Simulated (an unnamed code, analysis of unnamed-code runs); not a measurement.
# S_i (8-fold void) in MgS (Fm-3m), charge −2, part 2 of 2

Aim: the structure, spin and electronic states of S_i (8-fold void) in MgS (Fm-3m) with charge −2. The model is a cell of 54 host atoms with 1 S put in.

unnamed code; plane-wave PAW DFT, PBEsol; relaxation and single points of a defect supercell at fixed charge in a uniform background.

So far: Starting point; Relaxation, PBEsol.

### 3. Single point

Level of this step: plane-wave PAW DFT, PBEsol; single point of a charged defect supercell on the structure relaxed with PBEsol (unnamed code).

Defect states can disperse in a cell of this size, so the energy is taken again at a 2×2×2 shifted mesh, on the relaxed structure. This run also reports how far each state near the gap is spread.

The sampling is now a 2×2×2 shifted mesh.

qm2.point/input.yaml

```yaml
crystal:
  checkpoint: "../qm2.relax_smeared.run"
  host: checkpoint
total_charge: -2
basis:
  ecutwfc: 420
  xc_grid: 2
hamiltonian:
  xc: pbesol
kpoints:
  mp_grid: { grid: [2, 2, 2], shift: [0.5, 0.5, 0.5] }
scf:
  occupations: { method: fermi_dirac, width: 0.01 }
  max_iter: 80
output:
  forces: true
  eigenvalues: true
  charged_corrections:
    epsilon: 5.53
    static_epsilon: 14.81
    defect_position: [0.25, 0.25, 0.916667]
  eigenstates: { localisation: true }
  populations: true
  band_densities: [{ bands: [v1, v1] }, { bands: [c1, c1] }]
  write_density: true
  write_potential: true
  volumetric_format: npy
checkpoint:
  read: "../qm2.relax_smeared.run"
  write: "../qm2.point.run"
  compress: false
  write_wavefunctions: false
  write_every: 100000
```

On the command line:

```console
dft run input.yaml --threads 4 --pin off --max-ram 7536MiB --backend cpu --events-out ev --progress --plain --runs-dir out
```

Numbers of over 12 decimals in the logs are rounded to 6 here.

The log of the run:

```text
[...]
crystal.checkpoint: the structure is that of <dir>, a `relax` run, at its step 6: its result, under pbesol at a charge of -2 e; 55 atoms read, 0 with a starting moment; crystal.structure_sha256 for this input is
[...]
Crystal: 55 atoms, lattice volume = 939.229 Å³
Basis set: ecut = 420 eV, 18197 PW (Γ), exchange–correlation on 150×150×150 points (8 copies of the dense FFT grid, shifted against one another)
Bands: 275, of which v1, the nominal top of the filled ones, is band 220 counted from 1 (219 counted from 0)
Symmetry: 1 space group operations
[...]
k-points: 4 of 8 (time reversal used)
[...]
SCF iter   7: F=-76460.706000 eV  HF=-76460.706000 eV  |F-HF|=7.76e-9  |Δ(HF+E_count)|=   5.76e-8  Δρ=1.45e-6  dr2=1.95e-8  ethr=2.27e-11  ⟨swp⟩=16.2  Hψ=8661  notcnv=0
SCF 1 converged in 7 iterations: F = -76460.706000 eV  dr2 = 1.95e-8
[...]
SCF converged after 7 iterations
Free energy (F): -76460.706000 eV
[...]
Internal energy: -76460.706000 eV  (E = F + TS)
E sigma→0 (E₀):  -76460.706000 eV
Fermi energy:    9.113168 eV
[...]
--- Forces (eV/Å), atoms counted from 1 ---
  atom   1  Mg     0.02915151     0.02970238    -0.05270056
  atom   2  S     -0.10730979    -0.10405970     0.11803033
  [... 3 atoms left out ...]
  atom   6  S      0.11076899     0.10886020     0.10731072
  atom   7  Mg    -0.04574879     0.04806187     0.04673302
  atom   8  S      0.05391125    -0.00261399    -0.00315654
  [... 3 atoms left out ...]
  atom  12  S     -0.10524806     0.11923472    -0.10482979
  [... 6 atoms left out ...]
  atom  19  Mg     0.04774245    -0.04698887     0.04792856
  [... 4 atoms left out ...]
  atom  24  S      0.11669388    -0.10576384    -0.10451193
  atom  25  Mg    -0.04563570    -0.04488143    -0.04515063
  [... 3 atoms left out ...]
  atom  29  Mg     0.04636105     0.05063769    -0.04448957
  [... 25 atoms left out ...]
  atom  55  S     -0.02082297    -0.02180344    -0.02153999
  max |Σ_I F_I| component: 6.19e-7 eV/Å
--- Charged-cell corrections in eV (Makov–Payne, q = -2.000 e, ε = 5.530 of the electrons, 14.810 with the ions) ---
[...]
E_corr1          = +1.535934  (monopole, q²α_M/2εL)
  F Makov-Payne    = n/a  (the rows are of the electrons' constant alone; dft place-levels tells what screens the charge)
[...]
--- Band table (eV) ---
[...]
[... further k-points left out ...]
--- Löwdin populations: 55 sites ---
  site symbol       q [e]
     0     Mg      8.5709
     1      S      7.2850
  [... 3 atoms left out ...]
     5      S      7.2839
     6     Mg      8.5889
     7      S      7.2932
  [... 3 atoms left out ...]
    11      S      7.2850
  [... 6 atoms left out ...]
    18     Mg      8.5888
  [... 4 atoms left out ...]
    23      S      7.2849
    24     Mg      8.5903
  [... 3 atoms left out ...]
    28     Mg      8.5888
  [... 25 atoms left out ...]
    54      S      7.0294
  spilling = 0.010434 (of n_electrons = 440.000000)
--- Band densities, each state counted as filled ---
  window                                       electrons  max residual (eV)  cut levels
  bands: [v1, v1]                               2.000000             1.9e-9           0
  bands: [c1, c1]                               2.000000             1.6e-4           0
```

Run time: 2.3 min. Hardware: 4 threads of Arm Neoverse N1, shared host; peak memory 4.5 GiB; 8.8 min of CPU time.

In the SCF lines HF is the Harris–Foulkes energy and dr2 the Hartree energy of the density residual, in eV; the loop may stop once dr2 is under the threshold and the program's other checks hold. Hψ counts applications of the Hamiltonian.

Under PBEsol at a 2×2×2 shifted mesh the largest force component on this structure is 0.12 eV/Å, so it isn't at rest in these settings.

States next to the filling edge at the first k-point, on the run's own zero (eigenstates.tsv). The participation number counts the atoms that a state is spread over, of 55; bands count from 0.

```
spin  band  energy (eV)  occupation  participation  largest share on  share
both   214        6.721        2.00           19.3                S6   0.11
both   215        6.721        2.00           19.4                S6   0.11
both   216        6.737        2.00           10.7               S12   0.15
both   217        8.120        2.00            5.4                S6   0.33
both   218        8.191        2.00            6.8                S2   0.25
both   219        8.194        2.00            6.9               S24   0.26
both   220       10.138        0.00           32.0              Mg51   0.09
both   221       10.198        0.00           38.7              Mg53   0.05
both   222       10.199        0.00           38.7              Mg39   0.05
both   223       10.562        0.00           37.9               Mg5   0.06
both   224       10.647        0.00           41.0               Mg1   0.06
```

Under PBEsol at the first k-point of a 2×2×2 shifted mesh, the highest filled state is spread over 7 of 55 atoms, and the lowest empty one, 1.94 eV above it, is spread over 32 of 55 atoms.

Valence electrons by atom (Löwdin), nearest atoms first, with the excess over far atoms of the same element, which can also hold differences between inequivalent host sites (the log counts sites from 0):

```csv
atom,distance from the centre (Å),electrons,excess
S55,0.01,7.029,-0.265
Mg25,2.33,8.590,0.020
Mg7,2.33,8.589,0.018
Mg19,2.34,8.589,0.018
Mg29,2.34,8.589,0.018
S2,2.72,7.285,-0.009
S12,2.73,7.285,-0.009
S24,2.73,7.285,-0.009
```

Smooth density of the highest filled band in the ac plane at fractional y = 0.250, through the centre, with atoms of S within 0.45 Å of it.

Values in Å⁻³, 13 rows by 16 columns, each cell a mean:
```
0.00 0.02 0.07 0.08 0.12 0.07 0.01 0.00 0.00 0.00 0.00 0.00 0.00 0.00 0.00 0.00
0.00 0.01 0.02 0.05 0.06 0.05 0.01 0.01 0.00 0.00 0.00 0.00 0.00 0.00 0.00 0.00
0.00 0.01 0.03 0.01 0.03 0.03 0.01 0.02 0.02 0.00 0.00 0.00 0.00 0.00 0.00 0.00
0.00 0.01 0.01 0.01 0.00 0.01 0.00 0.01 0.01 0.00 0.01 0.00 0.00 0.00 0.00 0.00
0.00 0.00 0.00 0.00 0.00 0.00 0.00 0.00 0.00 0.00 0.00 0.00 0.00 0.00 0.00 0.00
0.00 0.00 0.00 0.00 0.00 0.00 0.00 0.00 0.00 0.00 0.00 0.00 0.00 0.00 0.00 0.00
0.00 0.00 0.00 0.00 0.00 0.00 0.00 0.00 0.00 0.00 0.00 0.00 0.00 0.00 0.00 0.00
0.00 0.00 0.00 0.00 0.00 0.00 0.00 0.00 0.00 0.00 0.00 0.00 0.00 0.00 0.00 0.00
0.00 0.00 0.00 0.00 0.00 0.00 0.00 0.00 0.00 0.00 0.00 0.00 0.00 0.00 0.00 0.00
0.00 0.00 0.00 0.00 0.00 0.00 0.00 0.00 0.00 0.00 0.00 0.00 0.00 0.00 0.00 0.00
0.00 0.01 0.01 0.00 0.00 0.00 0.00 0.00 0.00 0.00 0.00 0.00 0.00 0.00 0.00 0.00
0.00 0.01 0.01 0.00 0.00 0.00 0.00 0.00 0.00 0.00 0.00 0.00 0.00 0.00 0.00 0.00
0.00 0.02 0.03 0.03 0.04 0.01 0.00 0.00 0.00 0.00 0.00 0.00 0.00 0.00 0.00 0.00
```
Columns run along a (11.0 Å), rows up along c (11.0 Å). Atoms in or near the plane, at fractional coordinates: S at (0.25, 0.92).

Smooth density of the lowest empty band in the ac plane at fractional y = 0.250, through the centre, with atoms of S within 0.45 Å of it.

Ten even steps from '_' (0.14 × 1e-3 Å⁻³) to '@' (8.32 × 1e-3 Å⁻³), each cell a mean:
```
--..____::##@@@@@@==..____..::::..__..--++******++--......::--
::::____..**@@--==@@++..____......____..--++####**--..____..::
::::..____--%%%%++@@%%--____......________..--++++--..______..
......______--**%%%%**--______....__________....::....________
______________..::::::..________..________....::..............
..________..__________________..__________..::----------::::..
....______..........________......__________..::----::------::
::......__....::::::::............____________..::::....::----
--::::....____..::----------::....__________........____..::--
------::..______..::--==++==--..____________..::::..______..::
..----::..________....::====--..______________::::::..______..
..::----..__............::::::..____........____::--::..____..
::::----....--======----::::....::::--======--::__..--::::....
..::----::..--**##**++++==--::..--++**********++--....::::::..
__..::::..__::++####++==++==::....--**##**++****++::____......
______....____::++**++======--..__..--****++++**++--..________
________________::==++++++==--..____..--++******++--..________
__________________..--======::..______..::==****++--..________
____________________....::--::..__________..--====::__________
......__........................____________..::::..______....
......______......::::::::::......::::::::::::......::::::::::
::..____________....::--====--....--============::..::======--
..________....______....--==--....::==++======++==::..--====--
::______..==++==::______..----::....--++++++==++==--....--====
```
Columns run along a (11.0 Å), rows up along c (11.0 Å). Atoms in or near the plane, at fractional coordinates: S at (0.25, 0.92).

Valence density in the ac plane at fractional y = 0.250, through the centre, with atoms of S within 0.45 Å of it. It is the smooth field of the valence electrons, not physical close to the nuclei.

Ten even steps from '_' (0.0 e/Å³) to '@' (1.1 e/Å³), each cell a mean:
```
______..==%%@@@@@@**::..____________________....______________
______..--##@@==++@@++::..__________________......____________
__........--####**@@##--........__________..::====::..________
..::----::..--**@@@@##--....::--::..______..--++##**==..______
..::==++==::..::--====::....--==++==::..____::++##%%**--..____
..::==++++--::..........__..::==++++--::..__..::++****==::..__
::::::------::..____....____....------::::::....::::--::::....
::--..........______......________........----..____....______
__....__________________..________________......______________
__........____________........______________......____________
__::--==--..__________..::----::__________..::----::..________
__::==****++::..______..--****++--..______..--++##**--..______
__..==**%%##++::______..--++%%##++::..______::++##%%**--..____
__..::==**##++--..______..--++**++--..______..--++****==::..__
::::....::----::....::::....::----::......::....::------::....
::--..____......____..::..______....____..::::..____....______
..::::..______________....__________________..________________
..::----::____________........______________......____________
..::==++==::__________..::----::..________..::----::..________
__..--++++--..________..--****++--..______..--++****--..______
____..--==--::..______..::++####++--..______::++##%%**--..____
______....::....________..--++**++--..______..::==****==::..__
....__............__........::----::......::....::::--::......
........--==++==--::......______....____..::::..____....______
```
Columns run along a (11.0 Å), rows up along c (11.0 Å). Atoms in or near the plane, at fractional coordinates: S at (0.25, 0.92).

From the caveats of place-levels on the PBEsol run of this state at a 2×2×2 shifted mesh, each cut to its opening words:

- charge −2: it parts from the run that its charge is read beside by 2 carriers, of which the mean alone is read, by its potential at epsilon 5.53, taken for that of held [...]
- charge −2: its alignment with the host at atomic sites is doubtful: the mean over the far sites moves by +0.2482 eV from their farther parts to their nearer, more than [...]
- charge −2: its displacements don't fall off away from the defect: farther atoms stand 0.026 Å off the host's places

### 4. Summary of results

```
charge                                                                 : −2
total moment                                                           : none, the run has no spin polarisation
energy gained in the first finished relaxation of this state as set up : 5.71 eV, from the start as set up
largest displacement from the places given at the start                : 0.49 Å
neighbours of S55                                                      : Mg 2.34, Mg 2.34, Mg 2.34, Mg 2.34, S 2.73, S 2.73, S 2.73, S 2.73 Å
highest filled state at the first k-point                              : spread over 7 of 55 atoms
lowest empty state at the first k-point                                : 1.94 eV above it, spread over 32 of 55 atoms
```

At charge −2 the cell relaxes by 5.71 eV from its start (a figure that depends in part on that start) in its first finished relaxation; after the last one (PBEsol) atoms stand up to 0.49 Å from the places given at the start; at the first k-point the highest filled state is spread over 7 of 55 atoms and the lowest empty one lies 1.94 eV above it. place-levels (PBEsol) holds charge −2 at 0 μB, and puts (−1/−2) at 3.19 eV above the valence top, with a gap of 2.73 eV. The energy fell by 5.713 eV from the randomly displaced start; against the sites as typed, S24 ends farthest off, by 0.49 Å, once the mean shift is taken out. Against a neutral run at the same places, place-levels reads the difference in charge as narrow (1.25 Å where it is widest against the cell, wide from 1.55 Å); the carrier so read can be that of either run. Limits: PBEsol makes the gap too small and tends to spread out bound carriers; force components of up to 0.12 eV/Å remain in a run at the final settings.

[Logs are printed without paths, hosts, clocks, repeated set-up lines and the standing remarks that a program may print on its own settings, such as how far it seeks lower states.]

[Hosts, paths, dates, database ids (printed as entryN), source tags and the programs' standing remarks are cut or masked in the printed files.]

[A defect's name tells the site on which it was built; relaxed atoms can leave that site.]

[For some hosts the program warned that the k-mesh of the response run may be too coarse for force constants and the static dielectric constant; such warnings are not shown here.]
